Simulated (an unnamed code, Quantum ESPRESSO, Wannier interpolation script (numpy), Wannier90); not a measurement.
# Spin Hall response of AgPd, part 3 of 3

Aim: the intrinsic spin Hall conductivity of AgPd and its change with filling.

unnamed code; PBE, plane waves, spinors with spin–orbit coupling; Wannier interpolation.

So far, spin Hall conductivity: step 4 (interpolation on dense meshes) 906.

### 5. Another try

Level of this step: Wannier interpolation of PBE plane-wave DFT on spinors with spin-orbit coupling, PAW potentials; rigid bands, intrinsic parts (Wannier interpolation script (numpy)).

One choice of the model is changed to see whether the results hang on it: a higher frozen window.

berry.in

```
seed = w
model = projections
fermi_energy = 18.05396
temperature = 300
threads = 2
electrons = 21
meshes = 24 24 12  48 48 24
reduce_mesh = true
outer_window = 10.65 56.41
subspace_iterations = 15
spread_steps = 150
start = atomic
l_leaves_out = 2 5  # p shells of the metals
broadening = 0.1
frozen_window = 10.65 24.05
bands_file = bands.tsv
path = 0 0 0  0.5 -0 0  0.33333333 0.33333333 0  0 0 0  0 0 0.5  0.5 -0 0.5
check_window = 1.5
```

Launch:

```console
python berry.py berry.in
```

The program printed:

```text
Wannier interpolation of Berry-phase quantities

 bands 86, functions 36, k-points 108 (6 6 3), neighbours 8
 states in the outer window: 62 to 69; frozen: 24 to 26
 subspace: Omega_I = 27.4356 A^2 after 15 iterations; least singular value of the projections 5.17e-02; spread descent 150 steps; share on the trial orbitals 0.9919
 total spread 35.6206 A^2
   n      centre (A)                     spread (A^2)
   1   -0.2735   -0.5010    2.0438     1.0977
   2   -0.3643   -0.5137    2.1136     1.1198
   3   -0.0955   -0.3554    2.8117     1.0763
   4   -0.0245   -0.3158    2.8155     1.0580
   5    0.5825   -0.3163    2.2464     1.1613
   6    0.5661   -0.3404    2.1992     1.1369
[...]
sums are averaged over 24 operations of the point group (12 with time reversal)
 Fermi level of the model for 21 electrons at 300 K: 18.0100 eV (-44 meV from the typed one)

 bands on the path within 1.5 eV of the Fermi level: miss against the run's own, r.m.s. 10.2 meV, largest 54 meV (801 levels)
 model ready after 32 s

 anomalous Hall conductivity at the Fermi level (S/cm)
   mesh            T = 0: yz          zx          xy    |  T: yz          zx          xy       seconds   points summed
   24   24   12          0.0         0.0         0.0  |         0.0         0.0         0.0      10.7      6912
   48   48   24          0.0         0.0         0.0  |         0.0         0.0         0.0       8.3      5400
 mesh 24 24 12: spin Hall z:xy x:yz y:zx     757.8     510.4     595.6; orbital      -3.5    -318.8    -101.3; Nernst   0.000   0.000   0.000
 mesh 48 48 24: spin Hall z:xy x:yz y:zx     772.3     525.4     587.1; orbital    -184.0    -138.7    -213.1; Nernst   0.000   0.000   0.000
 largest part removed by the averaging on the shifted mesh 24 24 12 (noise of model and mesh): ahc 35, shc 169, ohc 169

 at the Fermi level, T = 300 K: states below 20.985, density of states 1.044 /eV a cell
[...]
plasma energies xx yy zz (eV):    6.315    6.315    5.165
[...]
spin Hall conductivity ((hbar/e) S/cm); rows current, columns field
   x         0.0        0.0        0.0
             0.0        0.0      525.4
             0.0     -587.1        0.0
   y         0.0        0.0     -525.4
             0.0        0.0        0.0
           587.1        0.0        0.0
   z         0.0      772.3        0.0
          -772.3        0.0        0.0
             0.0        0.0        0.0
 orbital (atom-centred) Hall conductivity ((hbar/e) S/cm); rows current, columns field
   x         0.0        0.0        0.0
             0.0        0.0     -138.7
             0.0      213.1        0.0
   y         0.0        0.0      138.7
             0.0        0.0        0.0
          -213.1        0.0        0.0
   z         0.0     -184.0        0.0
           184.0        0.0        0.0
             0.0        0.0        0.0
[...]
done after 51 s
```

It took 52 s on 2 threads of Arm Neoverse V1, shared host; peak memory 0.53 GiB.

This step gave:

```
gauge-invariant spread                             : 27.44 Å²
miss along the path near the Fermi energy, r.m.s.  : 0.01024 eV
miss along the path near the Fermi energy, largest : 0.05360 eV
total spread                                       : 35.62 Å²
```

On the same mesh the spin Hall value goes from 835 to 772 (hbar/e) S/cm, a change of 7.5 %.

### 6. A changed input

One choice of the model is changed to see whether the results hang on it: neither subspace iterations nor spread descent (projections alone).

berry.in, as its differences from that of step 5:

```diff
@@ -9,4 +9,3 @@
 outer_window = 10.65 56.41
-subspace_iterations = 15
-spread_steps = 150
+frozen_window = 10.65 21.05
 start = atomic
@@ -14,3 +13,4 @@
 broadening = 0.1
-frozen_window = 10.65 24.05
+spread_steps = 0
+subspace_iterations = 0
 bands_file = bands.tsv
```

Launch:

```console
python berry.py berry.in
```

The program printed:

```text
Wannier interpolation of Berry-phase quantities

 bands 86, functions 36, k-points 108 (6 6 3), neighbours 8
 states in the outer window: 62 to 69; frozen: 20 to 24
 subspace: Omega_I = 30.3900 A^2 [...]; least singular value of the projections 5.20e-02; [...]; share on the trial orbitals 0.9999
 total spread 53.0787 A^2
   n      centre (A)                     spread (A^2)
   1    0.0000    0.0000    2.3395     2.2741
   2    0.0000    0.0000    2.3395     2.2741
   3    0.0000    0.0000    2.3395     2.3117
   4    0.0000    0.0000    2.3395     2.3117
   5    0.0000   -0.0170    2.3395     2.3672
   6    0.0000   -0.0170    2.3395     2.3672
[...]
sums are averaged over 24 operations of the point group (12 with time reversal)
 Fermi level of the model for 21 electrons at 300 K: 18.0322 eV (-22 meV from the typed one)

 bands on the path within 1.5 eV of the Fermi level: miss against the run's own, r.m.s. 116.8 meV, largest 1082 meV (794 levels)
 model ready after 5 s

 anomalous Hall conductivity at the Fermi level (S/cm)
   mesh            T = 0: yz          zx          xy    |  T: yz          zx          xy       seconds   points summed
   24   24   12          0.0         0.0         0.0  |         0.0         0.0         0.0      10.5      6912
   48   48   24          0.0         0.0         0.0  |         0.0         0.0         0.0       8.3      5400
 mesh 24 24 12: spin Hall z:xy x:yz y:zx     608.6     270.0     598.3; orbital    -492.5    -329.9    -352.0; Nernst   0.000   0.000   0.000
 mesh 48 48 24: spin Hall z:xy x:yz y:zx     473.6     347.9     440.7; orbital    -493.4    -270.1    -375.6; Nernst   0.000   0.000   0.000
 largest part removed by the averaging on the shifted mesh 24 24 12 (noise of model and mesh): ahc 13, shc 51, ohc 220

 at the Fermi level, T = 300 K: states below 20.975, density of states 0.942 /eV a cell
[...]
plasma energies xx yy zz (eV):    6.519    6.519    5.984
[...]
spin Hall conductivity ((hbar/e) S/cm); rows current, columns field
   x         0.0        0.0        0.0
             0.0        0.0      347.9
             0.0     -440.7        0.0
   y         0.0        0.0     -347.9
             0.0        0.0        0.0
           440.7        0.0        0.0
   z         0.0      473.6        0.0
          -473.6        0.0        0.0
             0.0        0.0        0.0
 orbital (atom-centred) Hall conductivity ((hbar/e) S/cm); rows current, columns field
   x         0.0        0.0        0.0
             0.0        0.0     -270.1
             0.0      375.6        0.0
   y         0.0        0.0      270.1
             0.0        0.0        0.0
          -375.6        0.0        0.0
   z         0.0     -493.4        0.0
           493.4        0.0        0.0
             0.0        0.0        0.0
[...]
done after 23 s
```

Wall time 24 s (2 threads); peak memory 0.53 GiB; 44 s of CPU time.

Read from the output:

```
gauge-invariant spread                             : 30.39 Å²
miss along the path near the Fermi energy, r.m.s.  : 0.1168 eV
miss along the path near the Fermi energy, largest : 1.082 eV
total spread                                       : 53.08 Å²
```

The miss along the path goes from 8.7 to 117 meV r.m.s. That is beyond the limits, so its sums don't count.

### 7. By hand

The volume an atom is 16.04 Å³, and its cube root, d = 2.52 Å, serves as a length scale. One conductance quantum over that length gives (e²/h)/d = 3.874×10⁻⁵ S / 2.52×10⁻⁸ cm = 1537 S/cm. The computed 906 (ħ/e) × S/cm is 0.59 of that. For a sample with a resistivity of 50 μΩ cm (σ = 2×10⁴ S/cm, a value assumed for the example) the spin Hall angle, θ = (2e/ħ) σ_s/σ, would be 2 × 906/20000 = 9.1 %; authors who leave out the factor 2 quote half of that.

### 8. Outcome

```yaml
spin_hall_conductivity_z_xy_spin_current_field_at_300_k: 906 (hbar/e) S/cm
wannier_functions: 36, miss along the path 8.7 meV r.m.s. near the Fermi energy
```

**Reading.** The spin Hall conductivity z:xy is 906 (hbar/e) S/cm, a sizeable value. Within ±1.0 eV this spin Hall component is largest in size, about 1074, with the Fermi energy shifted by -0.10 eV; away from zero shift the mesh wasn't checked. Along the transition series the intrinsic spin Hall conductivity tends to be negative up to about seven s and d electrons an atom and positive beyond, following the sign of L·S. This crystal has 10, and its sign follows the trend. The curvature is concentrated in small spots (up to 8523 Å² on the map), which is why the sums need dense meshes. The search found 5 touching points with a Chern number within 0.2 eV of the Fermi energy; their charges sum to +1, so the list is not whole. Only the intrinsic part is computed; wherever there are carriers, scattering adds side-jump and skew parts of either sign. The cell comes from a database of computed structures and need not be a phase that has been made.

[Logs and program files are shortened in this print: banners, set-up blocks, solver, clock and traceback lines can be left out without a mark of their own.]

[Logs are printed without paths, hosts, clocks, repeated set-up lines and the standing remarks that a program may print on its own settings, such as how far it seeks lower states.]

[Hosts, paths, dates, database ids (printed as entryN), source tags and the programs' standing remarks are cut or masked in the printed files.]

[Where a cell is said to come from a database of computed structures, the database is the Materials Project.]

[Lattice constants of own cells that a recipe calls measured were typed without a cited source.]

[This study's Quantum ESPRESSO runs used version 7.5.]
